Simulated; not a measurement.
**Charge state 0 of Sb_C in SiC (P6_3mc)**

One charge state (0) of a substitutional impurity in SiC (P6_3mc), run in a cell of 108 host atoms with 1 C taken out and 1 Sb put in.

Main program and level: unnamed code; plane-wave PAW DFT, r2SCAN; relaxation and single points of a defect supercell.

## (1) Starting point

The cell holds 108 atoms: 54 Si, 53 C and 1 Sb. Cell: a = 9.236 Å, b = 9.236 Å, c = 15.108 Å, α = 90.0°, β = 90.0°, γ = 120.0°. It derives from SiC (space group P6_3mc). Nearest the centre at fractional (0.556, 0.444, 0.542): Sb59 at 0.00 Å, Si89 at 1.89 Å, Si53 at 1.89 Å, Si101 at 1.89 Å, Si51 at 1.89 Å, C23 at 3.08 Å, C47 at 3.08 Å, C11 at 3.08 Å.

Known beforehand: the electronic dielectric constant, (7.09, 7.09, 7.35), and the static one, (10.43, 10.43, 10.95), computed on the host (DFPT, PBEsol, on the r2SCAN cell), and a cell off the functional's own equilibrium shifts the ionic part.

The cell's shortest repeat is 9.2 Å.

The total moment is held at 1 μB.

## (2) Relaxation, r2SCAN

Each atom starts 0.05 Å or so off its site in a random direction: a symmetric start keeps its symmetry, and would miss off-centre moves and Jahn–Teller distortions. Forces are taken at one point at (¼, ¼, ¼). The electron count is odd, so at least one spin is unpaired; this run locks the moment at 1 μB.

The input, q0_M1.relax/input.yaml:

```yaml
crystal:
  lattice:
    - [9.23599493, 0.0, 0.0]
    - [-4.61799746, 7.99860624, 0.0]
    - [0.0, 0.0, 15.1078644]
  atoms:
    - { symbol: Si, position: [0.11111111, 0.22222222, 0.8329854] }
    - { symbol: Si, position: [0.22222222, 0.11111111, 0.3329854] }
    - { symbol: Si, position: [0.22222222, 0.11111111, 0.66650102] }
[... 1 atom line left out ...]
    - { symbol: Si, position: [0.0, 0.0, 0.49972248] }
[... 3 atom lines left out ...]
    - { symbol: C, position: [0.11111111, 0.22222222, 0.70799668] }
[... 1 atom line left out ...]
    - { symbol: C, position: [0.22222222, 0.11111111, 0.54152848] }
[... 2 atom lines left out ...]
    - { symbol: Si, position: [0.22222222, 0.44444444, 0.3329854] }
    - { symbol: Si, position: [0.22222222, 0.44444444, 0.66650102] }
[... 1 atom line left out ...]
    - { symbol: Si, position: [0.0, 0.33333333, 0.49972248] }
[... 5 atom lines left out ...]
    - { symbol: C, position: [0.22222222, 0.44444444, 0.54152848] }
[... 5 atom lines left out ...]
    - { symbol: Si, position: [0.0, 0.66666667, 0.49972248] }
[... 2 atom lines left out ...]
    - { symbol: C, position: [0.0, 0.66666667, 0.37436694] }
[... 4 atom lines left out ...]
    - { symbol: Si, position: [0.44444444, 0.22222222, 0.8329854] }
    - { symbol: Si, position: [0.55555556, 0.11111111, 0.3329854] }
    - { symbol: Si, position: [0.55555556, 0.11111111, 0.66650102] }
[... 1 atom line left out ...]
    - { symbol: Si, position: [0.33333333, 0.0, 0.49972248] }
[... 2 atom lines left out ...]
    - { symbol: C, position: [0.33333333, 0.0, 0.37436694] }
    - { symbol: C, position: [0.44444444, 0.22222222, 0.70799668] }
[... 1 atom line left out ...]
    - { symbol: C, position: [0.55555556, 0.11111111, 0.54152848] }
[... 1 atom line left out ...]
    - { symbol: Si, position: [0.44444444, 0.55555556, 0.8329854] }
    - { symbol: Si, position: [0.55555556, 0.44444444, 0.3329854] }
    - { symbol: Si, position: [0.55555556, 0.44444444, 0.66650102] }
[... 1 atom line left out ...]
    - { symbol: Si, position: [0.33333333, 0.33333333, 0.49972248] }
[... 2 atom lines left out ...]
    - { symbol: C, position: [0.33333333, 0.33333333, 0.37436694] }
    - { symbol: C, position: [0.44444444, 0.55555556, 0.70799668] }
[... 1 atom line left out ...]
    - { symbol: Sb, position: [0.55555556, 0.44444444, 0.54152848] }
[... 2 atom lines left out ...]
    - { symbol: Si, position: [0.55555556, 0.77777778, 0.3329854] }
    - { symbol: Si, position: [0.55555556, 0.77777778, 0.66650102] }
[... 1 atom line left out ...]
    - { symbol: Si, position: [0.33333333, 0.66666667, 0.49972248] }
[... 2 atom lines left out ...]
    - { symbol: C, position: [0.33333333, 0.66666667, 0.37436694] }
[... 2 atom lines left out ...]
    - { symbol: C, position: [0.55555556, 0.77777778, 0.54152848] }
[... 5 atom lines left out ...]
    - { symbol: Si, position: [0.66666667, 0.0, 0.49972248] }
[... 3 atom lines left out ...]
    - { symbol: C, position: [0.77777778, 0.22222222, 0.70799668] }
[... 3 atom lines left out ...]
    - { symbol: Si, position: [0.77777778, 0.55555556, 0.8329854] }
    - { symbol: Si, position: [0.88888889, 0.44444444, 0.3329854] }
    - { symbol: Si, position: [0.88888889, 0.44444444, 0.66650102] }
[... 1 atom line left out ...]
    - { symbol: Si, position: [0.66666667, 0.33333333, 0.49972248] }
[... 2 atom lines left out ...]
    - { symbol: C, position: [0.66666667, 0.33333333, 0.37436694] }
    - { symbol: C, position: [0.77777778, 0.55555556, 0.70799668] }
[... 1 atom line left out ...]
    - { symbol: C, position: [0.88888889, 0.44444444, 0.54152848] }
[... 2 atom lines left out ...]
    - { symbol: Si, position: [0.88888889, 0.77777778, 0.3329854] }
    - { symbol: Si, position: [0.88888889, 0.77777778, 0.66650102] }
[... 1 atom line left out ...]
    - { symbol: Si, position: [0.66666667, 0.66666667, 0.49972248] }
[... 2 atom lines left out ...]
    - { symbol: C, position: [0.66666667, 0.66666667, 0.37436694] }
    - { symbol: C, position: [0.77777778, 0.88888889, 0.70799668] }
[... 1 atom line left out ...]
    - { symbol: C, position: [0.88888889, 0.77777778, 0.54152848] }
    - { symbol: C, position: [0.77777778, 0.88888889, 0.04152848] }
  host:
    repeats: [3, 3, 1]
    atoms:
      - { symbol: Si, position: [0.33333333, 0.66666667, 0.8329854] }
      - { symbol: Si, position: [0.66666667, 0.33333333, 0.3329854] }
      # ... 10 more atoms of the perfect host
basis:
  ecutwfc: 500
  xc_grid: 2
hamiltonian:
  xc: r2scan
  pseudopotentials: { kind: paw, paw: { folder: soft_1 } }
kpoints:
  mp_grid: { grid: [1, 1, 1], shift: [0.25, 0.25, 0.25] }
magnetization:
  spin_polarized: true
  initial_magnetization: 1
  spin_locking: { lock_magnetization: hard }
scf:
  occupations: { method: fixed }
  max_iter: 80
output:
  forces: true
  charged_corrections:
    epsilon: [7.09, 7.09, 7.35]
    static_epsilon: [10.43, 10.43, 10.95]
    defect_position: [0.555556, 0.444444, 0.541528]
relax:
  f_tol: 0.02
  max_steps: 80
  random_displacement: { amplitude: 0.05, seed: 6822 }
checkpoint:
  write: "../q0_M1.relax.run"
  compress: false
  write_wavefunctions: true
  write_every: 100000
```

The run is started by

```
$ dft run input.yaml --threads 4 --pin off --max-ram 15073MiB --backend cpu --events-out ev --progress --plain --runs-dir out
```

Numbers of over 12 decimals in the logs are rounded to 6 here.

Output:

```text
[... repeated set-up lines and file paths are left out, and long positions are rounded to six places ...]
Warning: This run holds its total moment fixed (magnetization.spin_locking.lock_magnetization: hard) and mixes its density by anderson or broyden (scf.mixing.algorithm, typed or taken by auto). [...]
Engine: dft, aarch64-unknown-linux-gnu
Pseudopotentials: kind: paw
Pseudopotential: Si, paw, valence charge 4, recommended cutoff 500 eV (meta_gga), soft_1/Si.paw
Pseudopotential: C, paw, valence charge 4, recommended cutoff 500 eV (meta_gga), soft_1/C.paw
Pseudopotential: Sb, paw, valence charge 15, recommended cutoff 500 eV (meta_gga), soft_1/Sb.paw
Functional definition: r2SCAN
  parameter k0 = 0.174
  parameter k1 = 0.065
  parameter a1 = 4.9479
  exchange = r2scan_x(k0 = k0, k1 = k1, a1 = a1)
  correlation = r2scan_c
Crystal: 108 atoms, lattice volume = 1116.095 Å³
Basis set: ecut = 500 eV, 28399 PW (Γ), exchange–correlation on 144×144×240 points (8 copies of the dense FFT grid, shifted against one another)
Bands: 330, of which v1, the nominal top of the filled ones, is band 222 counted from 1 (221 counted from 0)
Symmetry: 1 space group operations
k-points: 1
Non-local potential: Si, projectors of the file, l = 0: 2, l = 1: 2, l = 2: 1
Non-local potential: C, projectors of the file, l = 0: 2, l = 1: 2, l = 2: 1
Non-local potential: Sb, projectors of the file, l = 0: 2, l = 1: 2, l = 2: 2, l = 3: 1
PAW form: soft (Blöchl's): semilocal exchange-correlation on the pseudo side does not see the compensation charge
PAW frozen core: Si, regenerated for the run's functional (the file was generated under x = pbe(κ = 0.804, μ = 0.219515), c = pbe(β = 0.066725))
PAW frozen core: C, regenerated for the run's functional (the file was generated under x = pbe(κ = 0.804, μ = 0.219515), c = pbe(β = 0.066725))
PAW frozen core: Sb, regenerated for the run's functional (the file was generated under x = pbe(κ = 0.804, μ = 0.219515), c = pbe(β = 0.066725))
PAW one-centre angular grid: Si, 302 points (default); XC on 160 Gauss nodes
PAW one-centre angular grid: C, 302 points (default); XC on 219 of its mesh's 2255 points in the sphere
PAW one-centre angular grid: Sb, 590 points (default); XC on 160 Gauss nodes
Initial density: superposition of atomic densities (chi_scale 0.1, normalization cell)
Starting moments: Σ|m| = 1 μB on 108 of 108 sites
Initial wavefunctions: pseudopotential atomic-orbital guess
Functional: x = r2scan, c = r2scan; τ floored in thin density (d = 2e-4 eV/Å³)
SCF iter   1: F=—  HF=-54428.317080 eV  |F-HF|=—  |Δ(HF+E_count)|=         —  Δρ=7.18e-2 (↑7.13e-2 ↓7.18e-2)  dr2=2.84e2  dr2_τ=7.41e0  dr2_m=7.86e-3  M=1.000 μB ∫|m|=1.002 μB  β_m=1.20  ethr=3.10e-3  ⟨swp⟩=5.0  Hψ=2248  notcnv=0  defer=208
preconditioner: auto → Resta (q_TF=auto, 2.339 Å⁻¹)  ε∞=3.8  [insulator: Δε(μ)=0.226 eV  Ē_g=13.748 eV  n_scr=244 (ndim 8)  ℏωp=23.1 eV  f_vac=0.000  ε∞_Penn≈3.8]
spin=Collinear: Resta preconditioning applied to the charge; magnetization (m = ρ↑ − ρ↓) channel mixes plain (no charge-response kernel on spin).
SCF iter   2: F=—  HF=-54373.026235 eV  |F-HF|=—  |Δ(HF+E_count)|=    5.53e1  Δρ=4.16e-2 (↑4.16e-2 ↓4.16e-2)  dr2=9.21e1  dr2_τ=3.89e-1  dr2_m=5.34e-4  M=1.000 μB ∫|m|=1.112 μB  β_m=1.20  ethr=3.10e-3  ⟨swp⟩=3.0  Hψ=1121  notcnv=0  defer=212  κ⁻¹=1.0e0(r=1)
SCF iter   3: F=—  HF=-54356.075441 eV  |F-HF|=—  |Δ(HF+E_count)|=    1.70e1  Δρ=1.58e-2 (↑1.58e-2 ↓1.58e-2)  dr2=7.76e0  dr2_τ=3.47e-2  dr2_m=1.62e-4  M=1.000 μB ∫|m|=1.207 μB  β_m=1.20  ethr=3.10e-3  ⟨swp⟩=3.0  Hψ=1013  notcnv=0  defer=210  κ⁻¹=6.1e-2(r=2)
SCF iter   4: F=—  HF=-54356.822542 eV  |F-HF|=—  |Δ(HF+E_count)|=   7.47e-1  Δρ=1.04e-2 (↑1.04e-2 ↓1.04e-2)  dr2=2.78e0  dr2_τ=1.47e-2  dr2_m=4.48e-5  M=1.000 μB ∫|m|=1.197 μB  β_m=1.20  ethr=1.75e-3  ⟨swp⟩=3.0  Hψ=967  notcnv=0  defer=213  κ⁻¹=3.5e-3(r=3)
SCF iter   5: F=—  HF=-54357.289944 eV  |F-HF|=—  |Δ(HF+E_count)|=   4.67e-1  Δρ=1.19e-3 (↑1.19e-3 ↓1.18e-3)  dr2=5.68e-2  dr2_τ=8.28e-4  dr2_m=1.24e-4  M=1.000 μB ∫|m|=1.171 μB  β_m=1.20  ethr=6.28e-4  ⟨swp⟩=3.5  Hψ=894  notcnv=0  defer=212  κ⁻¹=6.1e-5(r=4)
SCF iter   6: F=—  HF=-54357.287827 eV  |F-HF|=—  |Δ(HF+E_count)|=   2.12e-3  Δρ=7.10e-4 (↑6.95e-4 ↓7.10e-4)  dr2=1.77e-2  dr2_τ=9.86e-5  dr2_m=2.23e-5  M=1.000 μB ∫|m|=1.173 μB  β_m=1.20  ethr=1.28e-5  ⟨swp⟩=3.5  Hψ=840  notcnv=0  defer=213  κ⁻¹=5.5e-5(r=5)
SCF iter   7: F=—  HF=-54357.291024 eV  |F-HF|=—  |Δ(HF+E_count)|=   3.20e-3  Δρ=3.47e-4 (↑3.47e-4 ↓3.40e-4)  dr2=3.58e-3  dr2_τ=1.85e-5  dr2_m=7.70e-6  M=1.000 μB ∫|m|=1.176 μB  β_m=1.20  ethr=3.99e-6  ⟨swp⟩=3.5  Hψ=905  notcnv=0  defer=213  κ⁻¹=4.9e-6(r=6)
SCF iter   8: F=—  HF=-54357.291487 eV  |F-HF|=—  |Δ(HF+E_count)|=   4.64e-4  Δρ=1.76e-4 (↑1.62e-4 ↓1.76e-4)  dr2=8.68e-4  dr2_τ=4.23e-6  dr2_m=1.00e-5  M=1.000 μB ∫|m|=1.173 μB  β_m=1.20  ethr=8.08e-7  ⟨swp⟩=2.0  Hψ=1095  notcnv=0  defer=213  κ⁻¹=2.4e-6(r=7)
SCF iter   9: F=—  HF=-54357.291893 eV  |F-HF|=—  |Δ(HF+E_count)|=   4.05e-4  Δρ=4.06e-5 (↑3.69e-5 ↓4.06e-5)  dr2=6.82e-5  dr2_τ=4.19e-7  dr2_m=8.58e-7  M=1.000 μB ∫|m|=1.173 μB  β_m=1.20  ethr=1.96e-7  ⟨swp⟩=2.5  Hψ=984  notcnv=0  defer=213  κ⁻¹=3.2e-7(r=8)
SCF iter  10: F=—  HF=-54357.291892 eV  |F-HF|=—  |Δ(HF+E_count)|=   6.53e-7  Δρ=2.00e-5 (↑2.00e-5 ↓1.90e-5)  dr2=1.34e-5  dr2_τ=7.36e-8  dr2_m=1.92e-7  M=1.000 μB ∫|m|=1.174 μB  β_m=1.20  ethr=1.54e-8  ⟨swp⟩=2.5  Hψ=886  notcnv=0  defer=213  κ⁻¹=2.1e-7(r=8)
SCF iter  11: F=-54357.291887 eV  HF=-54357.291888 eV  |F-HF|=6.09e-7  |Δ(HF+E_count)|=   4.36e-6  Δρ=9.96e-6 (↑9.60e-6 ↓9.96e-6)  dr2=2.64e-6  dr2_τ=1.74e-8  dr2_m=3.73e-8  M=1.000 μB ∫|m|=1.174 μB  ethr=2.26e-9  ⟨swp⟩=4.0  Hψ=1975  notcnv=0
SCF 1 converged in 11 iterations: F = -54357.291887 eV  dr2 = 2.64e-6
  greatest PAW one-centre occupation: 0.996 electrons in one spin orbital (limit 2), on the Sb atom at site 58 (counted from 0), in its partial waves of l = 2
relax step   1: F+E_penalty+E_count = -54357.29188712 eV  Δ(F+E_penalty+E_count) = +0.000e0 eV  max|allowed force component| = 2.285e1 eV/Å  Δτ_max = 0.0000 Å  (11 SCF iters, dr2 threshold 1.00e-5 eV, accepted)
[... the SCF cycles and remarks between the steps are left out from here to the last step ...]
relax step   2: F+E_penalty+E_count = -54369.34360304 eV  Δ(F+E_penalty+E_count) = -1.205e1 eV  max|allowed force component| = 7.846e0 eV/Å  Δτ_max = 0.1949 Å  (8 SCF iters, dr2 threshold 1.00e-4 eV, accepted)
[...]
relax step   9: F+E_penalty+E_count = -54375.20861091 eV  Δ(F+E_penalty+E_count) = +1.178e-4 eV  max|allowed force component| = 1.318e-1 eV/Å  Δτ_max = 0.0261 Å  (8 SCF iters, dr2 threshold 1.61e-6 eV, rejected (line search))
SCF iter   1: F=—  HF=-54375.212331 eV  |F-HF|=—  |Δ(HF+E_count)|=         —  Δρ=3.08e-4 (↑3.06e-4 ↓3.08e-4)  dr2=4.24e-3  dr2_τ=1.14e-3  dr2_m=8.52e-6  M=1.000 μB ∫|m|=1.179 μB  β_m=1.20  ethr=9.09e-6  ⟨swp⟩=6.0  Hψ=1266  notcnv=0  defer=213
SCF iter   2: F=—  HF=-54375.212924 eV  |F-HF|=—  |Δ(HF+E_count)|=   5.93e-4  Δρ=2.30e-4 (↑2.30e-4 ↓2.30e-4)  dr2=2.24e-3  dr2_τ=2.16e-6  dr2_m=5.27e-7  M=1.000 μB ∫|m|=1.180 μB  β_m=1.20  ethr=9.58e-7  ⟨swp⟩=2.0  Hψ=1003  notcnv=0  defer=213  κ⁻¹=1.0e0(r=1)
SCF iter   3: F=—  HF=-54375.212471 eV  |F-HF|=—  |Δ(HF+E_count)|=   4.53e-4  Δρ=1.04e-4 (↑1.04e-4 ↓1.04e-4)  dr2=4.03e-4  dr2_τ=8.39e-7  dr2_m=1.58e-7  M=1.000 μB ∫|m|=1.180 μB  β_m=1.20  ethr=5.05e-7  ⟨swp⟩=3.0  Hψ=869  notcnv=0  defer=213  κ⁻¹=2.9e-1(r=2)
SCF iter   4: F=—  HF=-54375.212455 eV  |F-HF|=—  |Δ(HF+E_count)|=   1.60e-5  Δρ=3.49e-5 (↑3.47e-5 ↓3.49e-5)  dr2=3.98e-5  dr2_τ=1.42e-7  dr2_m=6.70e-8  M=1.000 μB ∫|m|=1.180 μB  β_m=1.20  ethr=9.11e-8  ⟨swp⟩=2.0  Hψ=811  notcnv=0  defer=213  κ⁻¹=7.3e-3(r=3)
SCF iter   5: F=—  HF=-54375.212007 eV  |F-HF|=—  |Δ(HF+E_count)|=   4.48e-4  Δρ=1.47e-5 (↑1.45e-5 ↓1.47e-5)  dr2=5.42e-6  dr2_τ=2.87e-8  dr2_m=3.07e-8  M=1.000 μB ∫|m|=1.180 μB  β_m=1.20  ethr=9.00e-9  ⟨swp⟩=2.0  Hψ=777  notcnv=0  defer=208  κ⁻¹=4.3e-4(r=4)
SCF iter   6: F=—  HF=-54375.212009 eV  |F-HF|=—  |Δ(HF+E_count)|=   1.68e-6  Δρ=6.52e-6 (↑6.52e-6 ↓6.51e-6)  dr2=1.06e-6  dr2_τ=6.26e-9  dr2_m=1.89e-8  M=1.000 μB ∫|m|=1.180 μB  β_m=1.20  ethr=1.22e-9  ⟨swp⟩=2.0  Hψ=837  notcnv=0  defer=208  κ⁻¹=2.1e-4(r=5)
SCF iter   7: F=—  HF=-54375.212009 eV  |F-HF|=—  |Δ(HF+E_count)|=   5.11e-7  Δρ=1.82e-6 (↑1.67e-6 ↓1.82e-6)  dr2=9.25e-8  dr2_τ=5.48e-10  dr2_m=4.83e-9  M=1.000 μB ∫|m|=1.180 μB  β_m=1.20  ethr=2.26e-11  ⟨swp⟩=3.0  Hψ=2379  notcnv=0  κ⁻¹=4.8e-5(r=6)
SCF iter   8: F=-54375.212009 eV  HF=-54375.212009 eV  |F-HF|=1.15e-8  |Δ(HF+E_count)|=   8.18e-8  Δρ=9.99e-7 (↑9.99e-7 ↓9.76e-7)  dr2=3.64e-8  dr2_τ=1.49e-10  dr2_m=2.31e-10  M=1.000 μB ∫|m|=1.180 μB  ethr=2.09e-11  ⟨swp⟩=4.5  Hψ=1871  notcnv=0
SCF 10 converged in 8 iterations: F = -54375.212009 eV  dr2 = 3.64e-8
relax step  10: F+E_penalty+E_count = -54375.21200926 eV  Δ(F+E_penalty+E_count) = -3.281e-3 eV  max|allowed force component| = 1.130e-2 eV/Å  Δτ_max = 0.0127 Å  (8 SCF iters, accepted)
NSCF: frozen V_eff on 1 k-points
the band table was solved once a step of the walk had ended and its energy, with any forces and stress, was formed, with the checks that follow a solve (3418 applications of the Hamiltonian). They found nothing against the state; [...]
iter 1 solved again at ethr=8.23e-12 eV; its pass at ethr=3.10e-3 eV (dr2=3.65e-8 eV) is discarded
SCF iter   1: F=—  HF=-54375.212009 eV  |F-HF|=—  |Δ(HF+E_count)|=         —  Δρ=9.99e-7 (↑9.99e-7 ↓9.76e-7)  dr2=3.64e-8  dr2_τ=1.49e-10  dr2_m=2.31e-10  M=1.000 μB ∫|m|=1.180 μB  β_m=1.20  ethr=8.23e-12  ⟨swp⟩=1.0  Hψ=1834  notcnv=0
SCF iter   2: F=-54375.212009 eV  HF=-54375.212009 eV  |F-HF|=1.01e-8  |Δ(HF+E_count)|=   9.33e-9  Δρ=7.42e-7 (↑7.42e-7 ↓7.32e-7)  dr2=1.89e-8  dr2_τ=8.46e-11  dr2_m=2.13e-11  M=1.000 μB ∫|m|=1.180 μB  ethr=8.22e-12  ⟨swp⟩=3.0  Hψ=1278  notcnv=0
SCF 11 converged in 2 iterations: F = -54375.212009 eV  dr2 = 1.89e-8
NSCF: frozen V_eff on 1 k-points
the band table was solved once a step of the walk had ended and its energy, with any forces and stress, was formed, with the checks that follow a solve (2123 applications of the Hamiltonian). They found nothing against the state; [...]
SCF converged after 2 iterations
Stability not checked: this state was not tested for a lower state beside it, because the mixer in use, unlike msr1, does not test its closes by its own steps (another_mixer; see scf.mixing.algorithm and scf.lower_state_search)
Magnetization: 1.0000 μB (222.0000 up, 221.0000 down)
Absolute magnetization: 1.1830 μB (∫|ρ↑−ρ↓|, with the PAW one-centre terms)
Spin contamination: 0.0042 ħ² per cell (⟨S²⟩ above its minimum at these occupations)
Per-site moments (μB) at R_I (Å): [(0.00157295, 0.776151), (0.00211895, 0.769552), (0.00446162, 0.774687), [... 105 left out ...]
Free energy (F): -54375.212009 eV
Harris-Foulkes:  -54375.212009 eV  (|F-HF|=1.01e-8)
Internal energy: -54375.212009 eV  (E = F + TS)
E sigma→0 (E₀):  -54375.212009 eV
Fermi energy:    12.059112 (↑ 12.059112, ↓ 9.842930) eV
--- Per-component energies (eV) ---
  E_band       = 1296.312067
  E_kinetic    = 7327.587756
  E_local      = -6855.391397  (includes V_loc(G=0)·N_el)
  E_nonlocal   = 2759.121030
  E_hartree    = 2527.807039
  E_xc         = -5536.324210
  E_vxc        = -6413.929522  (∫ρ·V_xc dr)
  E_paw        = -37946.145860  (= ΣΔE_a)
  E_vpaw       = -876.025801  (= ΣTr[D̂ρ^β])
  E_aug_tail   = 0.000833  (compensation charges beyond the density's cutoff)
  E_vtau       = 299.335297  (kinetic-family band-sum trace: ∫τ·v_τ [+ j·A + Jᵃ·Aᵃ] dr)
  E_ewald      = -16646.932853
  E_core_change = -4.934346  (= ΣΔE_core)
  E_smearing   = -0.000000  (= −TS)
  E_closure    = 0.000000  (closes the sum)
  Σ components = -54375.212009   (vs F -54375.212009, Δ=0.00e0)
--- Forces (eV/Å), atoms counted from 1 ---
  atom   1  Si    -0.00122443     0.00004966    -0.00092656
  atom   2  Si     0.00218748    -0.00346683     0.00049958
  [... 8 atoms left out ...]
  atom  11  C      0.00670277     0.00014546     0.00381112
  [... 11 atoms left out ...]
  atom  23  C      0.00123330     0.00277057     0.00235271
  [... 23 atoms left out ...]
  atom  47  C     -0.00154479     0.00306176    -0.00062825
  [... 3 atoms left out ...]
  atom  51  Si    -0.00174061     0.00028890    -0.01169301
  [... 1 atom left out ...]
  atom  53  Si    -0.00714681    -0.00807636    -0.00277542
  [... 5 atoms left out ...]
  atom  59  Sb     0.00449683    -0.00197766     0.00174207
  [... 11 atoms left out ...]
  atom  71  C     -0.00186057    -0.00285608     0.00190552
  [... 17 atoms left out ...]
  atom  89  Si    -0.00025974    -0.00081478     0.00076675
  [... 11 atoms left out ...]
  atom 101  Si     0.00327740     0.00983161    -0.00189542
  [... 5 atoms left out ...]
  atom 107  C      0.00428489    -0.00640111     0.00377612
  [... 1 atom left out ...]
  max |Σ_I F_I| component: 3.97e-2 eV/Å
--- Band table (eV) ---
  k-point 0 ↑: bands = ["-18.3864", "-18.3823", "-18.3789", "-18.3018", [... 322 left out ...] "18.3781", "18.4236", "18.4531", "18.4736"]
  k-point 0 ↓: bands = ["-18.3806", "-18.3777", "-18.3742", "-18.2962", [... 322 left out ...] "18.4010", "18.4400", "18.4699", "18.4902"]
--- Relaxed structure (10 steps of the walk, 8 accepted, 0 SCFs on fresh bases) ---
  F+E_penalty+E_count = -54375.21200926 eV   max|allowed force component| = 1.130e-2 eV/Å
  atoms:
    - { symbol: Si, position: [0.111628, 0.221514, 0.833158] }
    - { symbol: Si, position: [0.219421, 0.109800, 0.329376] }
    [... 8 atoms left out ...]
    - { symbol: C, position: [0.216046, 0.104361, 0.542205] }
    [... 11 atoms left out ...]
    - { symbol: C, position: [0.215930, 0.445964, 0.541953] }
    [... 23 atoms left out ...]
    - { symbol: C, position: [0.553454, 0.104999, 0.541645] }
    [... 3 atoms left out ...]
    - { symbol: Si, position: [0.555678, 0.444342, 0.698060] }
    [... 1 atom left out ...]
    - { symbol: Si, position: [0.284533, 0.309274, 0.489752] }
    [... 5 atoms left out ...]
    - { symbol: Sb, position: [0.553537, 0.446701, 0.544752] }
    [... 11 atoms left out ...]
    - { symbol: C, position: [0.554062, 0.784110, 0.541965] }
    [... 17 atoms left out ...]
    - { symbol: Si, position: [0.687476, 0.312260, 0.490170] }
    [... 11 atoms left out ...]
    - { symbol: Si, position: [0.690972, 0.715723, 0.489769] }
    [... 5 atoms left out ...]
    - { symbol: C, position: [0.895824, 0.784031, 0.542231] }
    [... 1 atom left out ...]
```

The job ended after 12 min (4 threads of Arm Neoverse V1, shared host; peak memory 5.4 GiB).

(Continued in part 2 of 2.)

[Logs are printed without paths, hosts, clocks, repeated set-up lines and the standing remarks that a program may print on its own settings, such as how far it seeks lower states.]

[Hosts, paths, dates, database ids (printed as entryN), source tags and the programs' standing remarks are cut or masked in the printed files.]

[A defect's name tells the site on which it was built; relaxed atoms can leave that site.]

[For some hosts the program warned that the k-mesh of the response run may be too coarse for force constants and the static dielectric constant; such warnings are not shown here.]
